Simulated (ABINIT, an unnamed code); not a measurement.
# SiC (Moissanite 3C): elastic constants by linear response, part 3 of 4

Aim: elastic and dielectric response of SiC (Moissanite 3C).

ABINIT 10.8.3; DFT LDA, scalar-relativistic, plane waves, PseudoDojo norm-conserving pseudopotentials.

So far, mean static dielectric tensor (ions relaxed, fixed cell): step 7 (modes with the sum rule) 10.2. The relaxed cell has a = 4.326 Å (conventional setting).

## Step 8: Sum rules set otherwise (asr 0)

Without the rule the raw error of the acoustic modes shows.

Contents of anaddb.abi:

```
ddb_filepath "gamma_DDB"
output_file "anaddb.abo"
outdata_prefix "anaddb"
asr 0
chneut 0
enunit 2
eivec 1
nph1l 1
qph1l 0.0 0.0 0.0 1.0
dieflag 3
nph2l 3
qph2l 
    1.0 0.0 0.0 0.0
    0.0 0.0 1.0 0.0
    1.0 1.0 1.0 0.0
elaflag 3
instrflag 1
piezoflag 3
```

Contents of mrgddb.in:

```
gamma_DDB
merged
2
dfpt_gammao_DS2_DDB
gso_DDB
```

Command:

```bash
$ mrgddb < mrgddb.in > mrgddb.log
$ OMP_NUM_THREADS=1 anaddb anaddb.abi > anaddb.log
```

anaddb.abo, the main output file:

```text
[banners, grids, parts of the stress and lines that vanish by symmetry left out]
-outvars_anaddb: echo values of input variables ----------------------

 Flags :
[...]
Dielectric Tensor and Effective Charges
[...]
Effective charge tensors after
[...]
Phonon wavevector (reduced coordinates) :  0.00000  0.00000  0.00000
 Phonon energies in Hartree :
[...]
Phonon energies in meV     :
-  4.589627E-02  4.589629E-02  4.589633E-02  9.893644E+01  9.893644E+01
-  9.893644E+01
 Phonon frequencies in cm-1    :
-  3.701784E-01  3.701785E-01  3.701789E-01  7.979762E+02  7.979762E+02
-  7.979762E+02
 Phonon frequencies in Thz     :
-  1.109767E-02  1.109767E-02  1.109768E-02  2.392273E+01  2.392273E+01
-  2.392273E+01
 Phonon energies in Kelvin  :
-  5.326041E-01  5.326043E-01  5.326048E-01  1.148110E+03  1.148110E+03
-  1.148110E+03
[...]
-  1  7.37636519E-07 -2.79513950E-06  3.69884961E-03
-     0.00000000E+00  0.00000000E+00  0.00000000E+00
-  2  7.37636007E-07 -2.79513756E-06  3.69884705E-03
-     0.00000000E+00  0.00000000E+00  0.00000000E+00
[...]
-  1  1.91045462E-06  3.69884919E-03  2.79475819E-06
-     0.00000000E+00  0.00000000E+00  0.00000000E+00
-  2  1.91045330E-06  3.69884663E-03  2.79475626E-06
-     0.00000000E+00  0.00000000E+00  0.00000000E+00
[...]
-  1  3.69885018E-03 -1.90989670E-06 -7.39079898E-07
-     0.00000000E+00  0.00000000E+00  0.00000000E+00
-  2  3.69884761E-03 -1.90989537E-06 -7.39079385E-07
-     0.00000000E+00  0.00000000E+00  0.00000000E+00
[...]
-  1  1.41401804E-07 -3.05599246E-07 -2.41888379E-03
-     0.00000000E+00  0.00000000E+00  0.00000000E+00
-  2 -3.30642171E-07  7.14587759E-07  5.65611589E-03
-     0.00000000E+00  0.00000000E+00  0.00000000E+00
[...]
-  1  4.12115040E-07  2.41888376E-03 -3.05575151E-07
-     0.00000000E+00  0.00000000E+00  0.00000000E+00
-  2 -9.63655398E-07 -5.65611581E-03  7.14531417E-07
-     0.00000000E+00  0.00000000E+00  0.00000000E+00
[...]
-  1  2.41888378E-03 -4.12097173E-07  1.41453867E-07
-     0.00000000E+00  0.00000000E+00  0.00000000E+00
-  2 -5.65611585E-03  9.63613619E-07 -3.30763911E-07
-     0.00000000E+00  0.00000000E+00  0.00000000E+00
[...]
-     1         -0.000000     0.000000    -0.000044     0.000044
-     2         -0.000000    -0.000044    -0.000000     0.000044
-     3         -0.000044     0.000000     0.000000     0.000044
-     4          0.000209    -0.000451    -3.573487     3.573487
-     5          0.000609     3.573487    -0.000451     3.573487
-     6          3.573487    -0.000609     0.000209     3.573487
[...]
-   1     Real    0.0000E+00  0.0000E+00  5.2388E-14  0.0000E+00  0.0000E+00  0.0000E+00  5.2388E-14
[...]
-   2     Real    0.0000E+00  5.2388E-14  0.0000E+00  0.0000E+00  0.0000E+00  0.0000E+00  5.2388E-14
[...]
-   3     Real    5.2388E-14  0.0000E+00  0.0000E+00  0.0000E+00  0.0000E+00  0.0000E+00  5.2388E-14
[...]
-   4     Real    1.6514E-12  7.7133E-12  4.8324E-04 -3.5690E-12 -2.8249E-08  6.1052E-08  4.8324E-04
[...]
-   5     Real    1.4027E-11  4.8324E-04  7.7121E-12  8.2332E-08 -1.0401E-11 -6.1048E-08  4.8324E-04
[...]
-   6     Real    4.8324E-04  1.4026E-11  1.6526E-12 -8.2329E-08  2.8260E-08 -4.8145E-12  4.8324E-04
[...]
Phonon at Gamma, with non-analyticity in the
[...]
Phonon energies in Hartree :
[...]
Phonon energies in meV     :
-  4.589627E-02  4.589629E-02  4.590013E-02  9.893644E+01  9.893644E+01
-  1.207536E+02
 Phonon frequencies in cm-1    :
-  3.701784E-01  3.701785E-01  3.702095E-01  7.979762E+02  7.979762E+02
-  9.739434E+02
 Phonon frequencies in Thz     :
-  1.109767E-02  1.109767E-02  1.109860E-02  2.392273E+01  2.392273E+01
-  2.919809E+01
 Phonon energies in Kelvin  :
-  5.326041E-01  5.326043E-01  5.326489E-01  1.148110E+03  1.148110E+03
-  1.401287E+03
[...]
-  1  0.00000000E+00 -2.79019946E-06  3.69884969E-03
-     0.00000000E+00  0.00000000E+00  0.00000000E+00
-  2  0.00000000E+00 -2.79019753E-06  3.69884713E-03
-     0.00000000E+00  0.00000000E+00  0.00000000E+00
[...]
Phonon at Gamma, with non-analyticity in the
[...]
Phonon energies in Hartree :
[...]
Phonon energies in meV     :
-  4.589629E-02  4.589633E-02  4.590007E-02  9.893644E+01  9.893644E+01
-  1.207536E+02
 Phonon frequencies in cm-1    :
-  3.701785E-01  3.701789E-01  3.702090E-01  7.979762E+02  7.979762E+02
-  9.739434E+02
 Phonon frequencies in Thz     :
-  1.109767E-02  1.109768E-02  1.109859E-02  2.392273E+01  2.392273E+01
-  2.919809E+01
 Phonon energies in Kelvin  :
-  5.326043E-01  5.326048E-01  5.326482E-01  1.148110E+03  1.148110E+03
-  1.401287E+03
[...]
Phonon at Gamma, with non-analyticity in the
[...]
Phonon energies in Hartree :
[...]
Phonon energies in meV     :
-  4.589628E-02  4.589631E-02  4.590010E-02  9.893644E+01  9.893644E+01
-  1.207536E+02
 Phonon frequencies in cm-1    :
-  3.701785E-01  3.701787E-01  3.702092E-01  7.979762E+02  7.979762E+02
-  9.739434E+02
 Phonon frequencies in Thz     :
-  1.109767E-02  1.109768E-02  1.109859E-02  2.392273E+01  2.392273E+01
-  2.919809E+01
 Phonon energies in Kelvin  :
-  5.326042E-01  5.326046E-01  5.326485E-01  1.148110E+03  1.148110E+03
-  1.401287E+03
[...]
-  1  2.98423116E-03 -1.83127964E-03 -1.19259216E-03
-     0.00000000E+00  0.00000000E+00  0.00000000E+00
-  2  2.98422919E-03 -1.83127827E-03 -1.19259124E-03
-     0.00000000E+00  0.00000000E+00  0.00000000E+00
[...]
-  1  2.15490100E-03  2.12988893E-03  2.12168161E-03
-     0.00000000E+00  0.00000000E+00  0.00000000E+00
-  2  2.15488355E-03  2.12987149E-03  2.12166419E-03
-     0.00000000E+00  0.00000000E+00  0.00000000E+00
[...]
-  1  4.58359460E-04  1.43452980E-03 -1.89288927E-03
-     0.00000000E+00  0.00000000E+00  0.00000000E+00
-  2 -1.07178949E-03 -3.35438471E-03  4.42617420E-03
-     0.00000000E+00  0.00000000E+00  0.00000000E+00
[...]
-  1  1.92108630E-03 -1.35749408E-03 -5.63592211E-04
-     0.00000000E+00  0.00000000E+00  0.00000000E+00
-  2 -4.49210778E-03  3.17425082E-03  1.31785697E-03
-     0.00000000E+00  0.00000000E+00  0.00000000E+00
[...]
Direction                     Dielectric constant
[...]
Elastic Tensor (clamped ion) (unit:10^2GP):
[...]
Elastic Tensor (relaxed ion) (unit:10^2GP):
[...]
Calculation of the tensor related to piezoelectric effetc
[...]
Proper piezoelectric constants (clamped ion) (unit:c/m^2)
[...]
Proper piezoelectric constants (relaxed ion) (unit:c/m^2)
[...]
-0.00000000     -0.04233061     -0.00000000
      0.00000000      0.00000000     -0.04233061
-
```

Zone-centre frequencies as printed; negative means imaginary. Modes:

```csv
mode,frequency (cm⁻¹)
1,0.37
2,0.37
3,0.37
4,798
5,798
6,798
```

(Continued in part 4 of 4.)

[Host names and launcher messages were left out of these logs when they were recorded.]

[Logs are printed without paths, hosts, clocks, repeated set-up lines and the standing remarks that a program may print on its own settings, such as how far it seeks lower states.]

[Hosts, paths, dates, database ids (printed as entryN), source tags and the programs' standing remarks are cut or masked in the printed files.]
